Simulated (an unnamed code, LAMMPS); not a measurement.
**amorphous 73GeO2-18Ga2O3-9Al2O3 (mol %) (611 atoms): close-ups with forces and charges**

Density of this cell: 4.19 g/cm³. The cell holds 611 atoms: 127 Ge, 62 Ga, 30 Al and 392 O. Cell: a = 20.141 Å, b = 20.141 Å, c = 20.141 Å, α = 90.0°, β = 90.0°, γ = 90.0°. 611 atoms (127 Ge, 62 Fe, 30 Al, 392 O) placed at random at 3.77 g/cm³, melted at 5000 K for 10 ps at fixed volume with the Morse and Coulomb pair potential with partial charges (Pedone, Malavasi, Menziani, Cormack and Segre, J. Phys. Chem. B 110, 11780 (2006)). Quenched from 5000 K to 300 K at 500 K/ps and fixed volume, held 10 ps at zero pressure, then minimised at fixed cell. Then Fe was replaced by Ga and the cell scaled by 1.007 (the potential has no terms for the new elements, so the cell is a start for a DFT relaxation).

Computed with the unnamed code: Kohn-Sham DFT, PBE, PAW (set soft_2), plane waves; cutoff 420 eV, Γ point, fixed occupations. Geometry: the geometry as built.

The whole cell was solved; only parts of it are printed.

A closer look about O291, which has 4 bonded neighbours where the commonest count for O is 2: 23 atoms, nearest first, numbered in the order of the input, with positions taken from that point.

| atom | x | y | z | distance (Å) | bonds | Löwdin charge (e) | Fx | Fy | Fz (eV/Å) |
| --- | --- | --- | --- | --- | --- | --- | --- | --- | --- |
| O291 | 0.00 | 0.00 | 0.00 | 0.00 | 4 | -0.69 | -0.22 | -0.87 | 0.42 |
| Ga130 | -1.96 | 0.67 | -0.30 | 2.10 | 6 | 0.99 | 0.22 | -1.32 | 0.11 |
| Ga154 | 0.37 | -1.88 | 0.88 | 2.11 | 6 | 1.04 | 0.34 | 0.01 | -0.41 |
| Ga183 | -0.55 | -1.20 | -1.81 | 2.24 | 6 | 1.00 | 0.38 | 0.55 | -0.08 |
| Ga156 | -0.10 | 0.85 | 2.17 | 2.33 | 7 | 1.01 | 0.47 | -0.29 | -0.52 |
| O284 | -2.22 | -1.18 | -0.66 | 2.60 | 3 | -0.66 | 0.53 | -0.16 | -1.17 |
| O440 | -1.21 | 0.58 | -2.30 | 2.66 | 4 | -0.64 | -1.11 | -0.43 | -0.32 |
| Ge91 | 2.38 | 1.21 | 0.19 | 2.67 | 4 | 1.61 | -0.01 | 0.41 | 0.08 |
| Ge90 | 0.16 | 1.66 | -2.11 | 2.69 | 4 | 1.61 | 0.82 | -0.19 | 1.15 |
| O262 | 1.49 | 1.63 | 1.58 | 2.71 | 2 | -0.72 | -1.03 | 0.47 | 1.62 |
| O276 | 1.69 | 1.69 | -1.35 | 2.75 | 2 | -0.73 | 1.07 | 0.35 | -1.32 |
| O500 | 0.26 | -2.60 | -0.92 | 2.76 | 4 | -0.63 | 0.24 | -0.55 | 0.01 |
| O599 | -2.00 | 1.24 | 1.53 | 2.80 | 4 | -0.65 | 0.93 | 0.94 | 0.21 |
| O240 | 1.09 | -0.90 | 2.43 | 2.81 | 3 | -0.67 | -1.58 | -0.03 | -0.79 |
| O414 | -0.71 | 2.65 | -0.94 | 2.90 | 4 | -0.67 | -1.15 | 1.26 | 1.00 |
| O451 | -1.49 | -1.17 | 2.23 | 2.93 | 4 | -0.75 | 1.76 | -0.52 | 0.35 |
| O234 | 3.07 | -0.37 | 0.06 | 3.09 | 2 | -0.73 | -0.39 | -1.69 | 0.04 |
| O560 | 0.86 | -0.75 | -3.10 | 3.31 | 2 | -0.75 | -0.36 | 0.69 | 1.62 |
| O299 | 2.14 | -2.86 | 0.71 | 3.64 | 3 | -0.73 | -0.74 | 0.35 | -1.50 |
| Ge9 | -3.06 | -0.32 | 2.14 | 3.74 | 5 | 1.55 | -0.45 | -0.28 | -0.56 |
| O602 | -0.53 | 3.30 | 1.98 | 3.89 | 4 | -0.78 | -0.07 | -0.90 | -0.60 |
| O597 | -0.48 | -3.47 | 1.77 | 3.92 | 3 | -0.72 | 0.32 | -0.06 | -0.57 |
| O274 | -3.42 | 1.53 | -1.19 | 3.93 | 4 | -0.63 | 1.49 | 0.21 | -0.65 |

The column of bonds counts only the pairs O-Ge within 2.17 Å, O-Ga within 2.50 Å, O-Al within 2.48 Å; other neighbours, such as metal atoms beside each other in a compound, aren't counted, and periodic images can show an atom twice.

A closer look about O314, which bears the longest force: 27 atoms, nearest first, numbered in the order of the input, with positions taken from that point.

| atom | x | y | z | distance (Å) | bonds | Löwdin charge (e) | Fx | Fy | Fz (eV/Å) |
| --- | --- | --- | --- | --- | --- | --- | --- | --- | --- |
| O314 | 0.00 | 0.00 | 0.00 | 0.00 | 3 | -0.67 | -2.84 | 0.37 | -2.08 |
| Ge96 | 1.21 | -0.11 | 1.23 | 1.73 | 4 | 1.58 | 1.11 | -1.00 | -0.15 |
| Ga145 | -0.58 | -1.04 | -1.60 | 1.99 | 6 | 1.03 | 0.04 | -1.33 | 0.03 |
| Ga129 | -1.38 | 1.53 | 0.10 | 2.06 | 6 | 1.02 | 0.63 | 0.91 | -0.34 |
| O312 | 2.14 | 1.28 | 1.01 | 2.69 | 2 | -0.71 | 1.76 | 1.90 | -0.02 |
| O435 | -2.52 | 0.29 | -1.00 | 2.73 | 3 | -0.68 | 1.77 | -0.13 | 1.17 |
| O420 | 0.39 | -0.14 | 2.81 | 2.85 | 3 | -0.69 | -2.18 | 0.26 | 0.96 |
| O441 | 2.19 | -1.49 | 1.09 | 2.87 | 2 | -0.74 | 0.77 | -1.86 | -0.03 |
| O462 | 1.15 | -2.31 | -1.25 | 2.87 | 3 | -0.68 | -2.15 | -0.79 | 0.47 |
| O396 | -2.22 | 0.64 | 1.79 | 2.92 | 4 | -0.63 | -0.06 | 0.32 | 0.24 |
| O465 | -0.42 | 2.81 | -1.01 | 3.01 | 2 | -0.75 | -1.84 | -0.58 | -0.04 |
| O583 | -1.69 | -2.48 | -0.63 | 3.06 | 3 | -0.66 | 2.32 | -0.25 | -0.64 |
| O329 | 2.74 | -0.10 | -1.44 | 3.10 | 3 | -0.70 | -0.15 | 2.15 | -0.46 |
| O455 | -0.27 | 2.48 | 1.85 | 3.11 | 3 | -0.70 | -1.31 | -1.91 | -0.03 |
| O296 | 0.11 | 0.63 | -3.08 | 3.15 | 3 | -0.66 | 0.99 | -0.48 | 0.98 |
| Ga137 | -1.13 | 1.38 | 3.18 | 3.65 | 6 | 0.99 | 0.29 | 0.46 | 0.44 |
| Ga177 | 1.63 | -3.25 | 0.41 | 3.66 | 5 | 1.04 | 0.24 | 1.62 | -0.33 |
| Ge77 | 2.62 | -1.74 | -1.93 | 3.69 | 4 | 1.60 | 1.24 | -0.41 | 0.64 |
| Ga155 | 3.38 | 1.63 | -0.39 | 3.77 | 5 | 1.04 | -0.05 | -0.55 | 0.34 |
| O513 | 2.23 | 2.40 | -1.94 | 3.81 | 3 | -0.68 | 1.95 | -1.45 | -0.01 |
| Ga173 | 2.05 | 0.84 | -3.13 | 3.83 | 6 | 1.03 | 0.51 | 0.18 | 0.94 |
| O413 | 0.40 | -3.34 | 1.86 | 3.84 | 3 | -0.69 | 0.44 | -1.92 | -1.98 |
| O364 | -0.79 | -2.03 | -3.21 | 3.88 | 2 | -0.72 | 0.55 | 1.88 | 0.71 |
| Ge35 | 1.06 | 3.56 | -1.41 | 3.97 | 4 | 1.61 | -0.98 | -1.13 | 0.82 |
| O574 | -1.75 | -1.98 | 3.01 | 4.01 | 2 | -0.70 | -1.29 | 0.65 | -0.12 |
| Ge72 | -3.34 | -2.21 | -0.23 | 4.01 | 4 | 1.59 | -0.56 | -0.32 | 0.05 |
| O432 | -2.67 | 2.99 | 0.69 | 4.07 | 3 | -0.65 | 0.30 | -0.52 | -0.40 |

The column of bonds counts only the pairs O-Ge within 2.17 Å, O-Ga within 2.50 Å, O-Al within 2.48 Å; other neighbours, such as metal atoms beside each other in a compound, aren't counted, and periodic images can show an atom twice.

A closer look about Al193, one of the 30 Al atoms: 34 atoms, nearest first, numbered in the order of the input, with positions taken from that point.

| atom | x | y | z | distance (Å) | bonds | Löwdin charge (e) | Fx | Fy | Fz (eV/Å) |
| --- | --- | --- | --- | --- | --- | --- | --- | --- | --- |
| Al193 | 0.00 | 0.00 | 0.00 | 0.00 | 4 | 1.38 | 0.73 | -0.22 | -0.13 |
| O384 | -0.69 | -0.89 | 1.24 | 1.68 | 2 | -0.82 | 0.30 | 0.31 | -0.04 |
| O509 | 1.37 | 0.98 | 0.36 | 1.72 | 2 | -0.81 | 0.01 | 0.87 | 0.78 |
| O499 | -1.33 | 0.58 | -1.05 | 1.79 | 3 | -0.75 | 0.31 | -1.51 | -0.72 |
| O600 | 0.66 | -1.05 | -1.37 | 1.85 | 3 | -0.75 | -2.02 | 0.46 | 0.12 |
| Ga150 | -0.96 | -0.68 | -2.65 | 2.90 | 5 | 1.07 | 0.64 | -0.05 | -0.68 |
| O481 | -1.39 | 2.58 | 0.84 | 3.05 | 2 | -0.77 | 0.17 | -0.29 | -0.35 |
| Ge55 | -1.99 | 2.18 | -0.76 | 3.05 | 4 | 1.63 | -0.12 | 0.94 | 0.06 |
| Ge97 | 2.38 | -1.42 | -1.34 | 3.08 | 4 | 1.64 | -0.24 | 0.28 | 0.85 |
| Ge75 | 3.06 | 1.29 | 0.06 | 3.32 | 4 | 1.66 | -0.61 | -1.13 | 0.74 |
| Ge57 | -1.53 | -1.90 | 2.31 | 3.36 | 4 | 1.62 | 0.29 | 1.23 | -0.31 |
| O501 | 3.20 | 0.07 | -1.23 | 3.42 | 2 | -0.74 | 1.58 | 0.62 | -1.46 |
| O242 | 2.67 | -2.52 | -0.05 | 3.67 | 2 | -0.75 | 0.00 | 0.28 | 1.08 |
| O265 | -0.34 | 0.73 | -3.83 | 3.91 | 3 | -0.72 | 1.18 | -1.38 | 1.12 |
| Ge38 | -0.89 | 2.89 | 2.48 | 3.91 | 4 | 1.64 | -0.61 | 1.53 | 0.25 |
| O248 | -1.37 | 3.15 | -2.03 | 3.99 | 2 | -0.74 | 0.67 | 0.87 | -1.17 |
| O298 | -1.30 | 1.58 | 3.53 | 4.08 | 2 | -0.75 | 1.27 | -0.14 | -0.16 |
| O464 | -2.45 | -2.17 | -2.54 | 4.14 | 3 | -0.72 | 1.11 | 1.00 | -0.05 |
| O351 | 0.11 | -3.98 | -1.25 | 4.17 | 2 | -0.73 | 0.94 | 0.99 | -0.15 |
| O536 | -2.99 | -2.49 | 1.62 | 4.22 | 2 | -0.75 | -0.09 | -1.27 | -0.58 |
| O579 | -0.39 | -2.73 | 3.26 | 4.27 | 2 | -0.72 | 1.33 | -1.19 | 0.70 |
| O349 | -3.70 | 2.20 | -0.68 | 4.35 | 2 | -0.76 | -0.03 | -0.95 | 0.19 |
| O327 | 0.75 | 3.43 | 2.58 | 4.36 | 2 | -0.77 | 1.43 | -1.96 | -0.17 |
| O245 | -4.16 | -1.32 | -0.34 | 4.38 | 2 | -0.75 | 0.50 | 0.50 | 1.14 |
| O534 | 0.13 | -1.79 | -4.00 | 4.38 | 4 | -0.65 | 0.12 | -0.04 | 0.15 |
| O576 | 2.52 | -2.37 | -2.76 | 4.43 | 3 | -0.66 | -0.11 | -1.18 | -1.45 |
| O436 | -2.38 | -0.95 | 3.61 | 4.43 | 3 | -0.71 | -0.94 | -0.78 | 0.36 |
| O567 | 4.25 | 0.64 | 1.16 | 4.45 | 2 | -0.77 | 0.03 | -0.09 | 1.23 |
| Ga184 | 0.82 | -3.36 | -3.02 | 4.59 | 5 | 1.02 | -0.60 | 0.03 | -0.16 |
| O520 | 3.53 | 2.95 | 0.04 | 4.60 | 2 | -0.74 | -0.34 | 0.63 | -1.40 |
| O458 | -3.53 | 0.13 | -2.96 | 4.61 | 2 | -0.72 | 0.88 | 0.70 | 0.72 |
| Ge70 | -3.99 | -1.27 | -2.03 | 4.65 | 4 | 1.59 | -1.29 | -0.99 | 0.11 |
| Ge118 | 2.83 | -4.07 | 0.72 | 5.01 | 4 | 1.65 | 0.75 | -0.36 | -0.76 |
| Ge28 | -2.35 | 0.56 | 4.41 | 5.03 | 4 | 1.62 | 0.18 | 0.03 | 0.18 |

The column of bonds counts only the pairs O-Ge within 2.17 Å, O-Ga within 2.50 Å, O-Al within 2.48 Å; other neighbours, such as metal atoms beside each other in a compound, aren't counted, and periodic images can show an atom twice.

A closer look about O251, whose charge lies farthest from its element's mean: 46 atoms, nearest first, numbered in the order of the input, with positions taken from that point.

| atom | x | y | z | distance (Å) | bonds | Löwdin charge (e) | Fx | Fy | Fz (eV/Å) |
| --- | --- | --- | --- | --- | --- | --- | --- | --- | --- |
| O251 | 0.00 | 0.00 | 0.00 | 0.00 | 2 | -0.84 | -0.60 | 0.55 | 0.00 |
| Al209 | 0.79 | 1.47 | -0.16 | 1.68 | 5 | 1.34 | 0.25 | -0.10 | 0.38 |
| Ge39 | -0.39 | -1.65 | 0.16 | 1.70 | 4 | 1.64 | 0.62 | 0.82 | -0.24 |
| O355 | -0.66 | -2.06 | -1.54 | 2.65 | 3 | -0.75 | -0.38 | -0.50 | -1.48 |
| O255 | 2.23 | 1.32 | 0.85 | 2.73 | 2 | -0.78 | 0.00 | 0.63 | -0.92 |
| O478 | -1.91 | -1.71 | 0.94 | 2.73 | 2 | -0.77 | 0.03 | 0.38 | -0.13 |
| O609 | -0.53 | 2.68 | 0.19 | 2.74 | 3 | -0.80 | -0.26 | -1.15 | 0.00 |
| O528 | 0.95 | -2.48 | 0.77 | 2.76 | 2 | -0.75 | -0.21 | -1.00 | 1.33 |
| O350 | 1.17 | 1.68 | -1.94 | 2.82 | 3 | -0.79 | 0.12 | 0.77 | 0.77 |
| O519 | -0.58 | -0.17 | -3.31 | 3.36 | 4 | -0.70 | -0.27 | -0.98 | -0.39 |
| O502 | -3.13 | 1.31 | -0.07 | 3.39 | 3 | -0.80 | 0.09 | -0.94 | -0.83 |
| Al196 | -2.02 | -1.25 | -2.45 | 3.41 | 5 | 1.32 | 0.20 | -1.14 | 0.30 |
| Al208 | -2.12 | 2.72 | -0.57 | 3.50 | 4 | 1.41 | -0.30 | 1.05 | -0.37 |
| O389 | 1.85 | -0.91 | -2.87 | 3.53 | 3 | -0.69 | -1.57 | -0.63 | -0.73 |
| O370 | 0.05 | -1.49 | 3.37 | 3.68 | 2 | -0.83 | -1.10 | -0.90 | -1.01 |
| O421 | 3.29 | -1.58 | -0.49 | 3.69 | 2 | -0.75 | 0.56 | 0.89 | 1.22 |
| Ge92 | 1.07 | 0.72 | -3.45 | 3.69 | 5 | 1.59 | 0.46 | -0.35 | 0.46 |
| O357 | 2.79 | -1.03 | 2.31 | 3.76 | 3 | -0.76 | 0.14 | -1.68 | -0.28 |
| Ge7 | 3.01 | 0.74 | 2.23 | 3.82 | 4 | 1.60 | -0.21 | 0.94 | -0.52 |
| Ge122 | 2.66 | -2.75 | 0.68 | 3.88 | 4 | 1.61 | -0.57 | 0.09 | -1.68 |
| Al213 | 1.53 | -0.85 | 3.62 | 4.02 | 4 | 1.38 | 0.26 | 0.51 | -0.34 |
| Ga128 | 0.22 | -2.12 | -3.42 | 4.03 | 6 | 1.04 | 0.33 | 0.08 | -0.51 |
| O395 | -3.19 | 0.05 | -2.49 | 4.05 | 3 | -0.74 | -0.17 | 0.24 | 2.00 |
| O399 | 1.67 | 3.74 | -0.31 | 4.11 | 3 | -0.82 | -0.06 | -0.27 | 0.68 |
| O505 | 1.82 | 0.88 | 3.62 | 4.14 | 3 | -0.75 | -0.86 | 1.07 | 1.82 |
| Ga164 | -4.13 | -0.33 | -0.69 | 4.20 | 5 | 1.06 | -0.59 | 0.38 | -0.15 |
| Al198 | 2.37 | 3.06 | -1.68 | 4.22 | 4 | 1.36 | -0.31 | 0.56 | -0.22 |
| Ge16 | 0.31 | 4.17 | 0.82 | 4.26 | 5 | 1.59 | -0.41 | 1.12 | -0.36 |
| O467 | -3.43 | -2.19 | -1.35 | 4.28 | 3 | -0.72 | -0.25 | 2.26 | -0.47 |
| Ge115 | 3.45 | -1.33 | -2.20 | 4.30 | 4 | 1.65 | -0.01 | -0.49 | 0.17 |
| Ge23 | -3.32 | -2.16 | 1.85 | 4.37 | 4 | 1.62 | 1.20 | 0.24 | 0.30 |
| O325 | -1.86 | 3.68 | -1.97 | 4.57 | 2 | -0.80 | 0.09 | -0.17 | 0.28 |
| O290 | -3.04 | 2.32 | 2.61 | 4.63 | 3 | -0.82 | 0.56 | 0.38 | -0.22 |
| Al200 | -3.94 | 2.24 | 1.16 | 4.68 | 4 | 1.39 | -0.03 | 0.71 | 0.71 |
| O285 | -1.57 | 0.34 | 4.42 | 4.70 | 2 | -0.81 | 0.51 | -0.36 | 0.67 |
| Ge79 | -1.37 | -1.35 | 4.34 | 4.75 | 4 | 1.64 | 0.48 | 0.44 | -0.84 |
| O564 | -4.48 | -0.97 | 1.27 | 4.76 | 3 | -0.67 | -0.98 | 1.19 | -0.87 |
| O485 | -2.73 | -1.95 | 3.45 | 4.81 | 2 | -0.73 | -1.46 | -0.96 | 0.58 |
| O306 | 3.98 | 2.33 | -1.49 | 4.85 | 3 | -0.79 | -0.23 | -0.64 | -0.19 |
| O328 | 2.58 | -4.12 | -0.40 | 4.88 | 2 | -0.73 | -0.16 | -1.24 | -0.81 |
| O606 | -1.95 | -2.34 | -3.83 | 4.89 | 3 | -0.77 | 0.92 | 1.18 | 0.68 |
| O572 | -1.05 | 4.39 | 2.03 | 4.95 | 3 | -0.70 | -0.16 | -0.16 | 1.91 |
| O608 | 1.39 | 4.18 | 2.26 | 4.95 | 3 | -0.68 | -0.88 | -0.67 | 0.77 |
| O293 | 2.70 | 1.42 | -3.96 | 5.00 | 3 | -0.74 | 0.85 | 0.83 | -0.66 |
| Al203 | -2.40 | 1.74 | 4.10 | 5.06 | 4 | 1.37 | -0.73 | 0.53 | -0.33 |
| O313 | -1.94 | -4.64 | -0.95 | 5.12 | 2 | -0.71 | 1.63 | -0.72 | 0.16 |

The column of bonds counts only the pairs O-Ge within 2.17 Å, O-Ga within 2.50 Å, O-Al within 2.48 Å; other neighbours, such as metal atoms beside each other in a compound, aren't counted, and periodic images can show an atom twice.

Neighbours are counted within 2.17 Å (O-Ge), 2.50 Å (O-Ga), 2.48 Å (O-Al).

Length of the force by element and coordination:

| element | coordination | atoms | mean length of the force (eV/Å) | spread | least | most |
| --- | --- | --- | --- | --- | --- | --- |
| Al | all | 30 | 0.861 | 0.334 | 0.236 | 1.40 |
| Al | 4 | 17 | 0.889 | 0.340 | 0.236 | 1.40 |
| Al | 5 | 12 | 0.863 | 0.304 | 0.467 | 1.40 |
| Al | 6 | 1 | 0.342 | 0 | 0.342 | 0.342 |
| Ga | all | 62 | 0.911 | 0.398 | 0.253 | 1.72 |
| Ga | 4 | 7 | 0.909 | 0.165 | 0.621 | 1.08 |
| Ga | 5 | 28 | 0.936 | 0.460 | 0.253 | 1.72 |
| Ga | 6 | 25 | 0.881 | 0.379 | 0.269 | 1.68 |
| Ga | 7 | 2 | 0.938 | 0.185 | 0.753 | 1.12 |
| Ge | all | 127 | 1.24 | 0.496 | 0.257 | 2.67 |
| Ge | 4 | 103 | 1.26 | 0.5 | 0.257 | 2.67 |
| Ge | 5 | 24 | 1.15 | 0.471 | 0.331 | 2.05 |
| O | all | 392 | 1.49 | 0.578 | 0.107 | 3.54 |
| O | 2 | 202 | 1.42 | 0.578 | 0.107 | 2.66 |
| O | 3 | 166 | 1.61 | 0.556 | 0.193 | 3.54 |
| O | 4 | 24 | 1.25 | 0.549 | 0.195 | 2.00 |

Löwdin charges by element and coordination (they lack the spilled electrons, 0.039 e an atom on average):

| element | coordination | atoms | mean charge (e) | spread | least | most |
| --- | --- | --- | --- | --- | --- | --- |
| Al | all | 30 | 1.36 | 0.0346 | 1.28 | 1.41 |
| Al | 4 | 17 | 1.38 | 0.0195 | 1.34 | 1.41 |
| Al | 5 | 12 | 1.33 | 0.0248 | 1.28 | 1.37 |
| Al | 6 | 1 | 1.29 | 0 | 1.29 | 1.29 |
| Ga | all | 62 | 1.04 | 0.0322 | 0.981 | 1.11 |
| Ga | 4 | 7 | 1.09 | 0.0172 | 1.05 | 1.11 |
| Ga | 5 | 28 | 1.05 | 0.0213 | 1.01 | 1.09 |
| Ga | 6 | 25 | 1.01 | 0.0178 | 0.981 | 1.05 |
| Ga | 7 | 2 | 1.01 | 7.0e-4 | 1.01 | 1.01 |
| Ge | all | 127 | 1.62 | 0.0315 | 1.53 | 1.68 |
| Ge | 4 | 103 | 1.63 | 0.0242 | 1.53 | 1.68 |
| Ge | 5 | 24 | 1.57 | 0.016 | 1.55 | 1.6 |
| O | all | 392 | -0.731 | 0.0431 | -0.838 | -0.626 |
| O | 2 | 202 | -0.752 | 0.0293 | -0.838 | -0.691 |
| O | 3 | 166 | -0.711 | 0.0423 | -0.824 | -0.626 |
| O | 4 | 24 | -0.686 | 0.0469 | -0.786 | -0.626 |

The quench rate of 500 K/ps is many orders above laboratory rates, so the cell is likely richer in defects and strain than a real sample. The network of bonds at the start is that of the classical potential that made the cell, and needn't be the one that DFT or experiment would give. Only the Γ point is sampled, in a cell whose shortest periodic width is 20 Å. The Löwdin charges lack the electrons that the projection spills, 0.039 e an atom on average.

Measured cost: 24 s on 1 × NVIDIA GB200 (shared by up to 2 runs) with 32 threads of Arm Neoverse V2, shared host (unnamed code, SCF and DOS, PBE, Al30Ga62Ge127O392, 611 atoms, k-mesh 1×1×1, cutoff 420 eV).

[Hosts, paths, dates, database ids (printed as entryN), source tags and the programs' standing remarks are cut or masked in the printed files.]
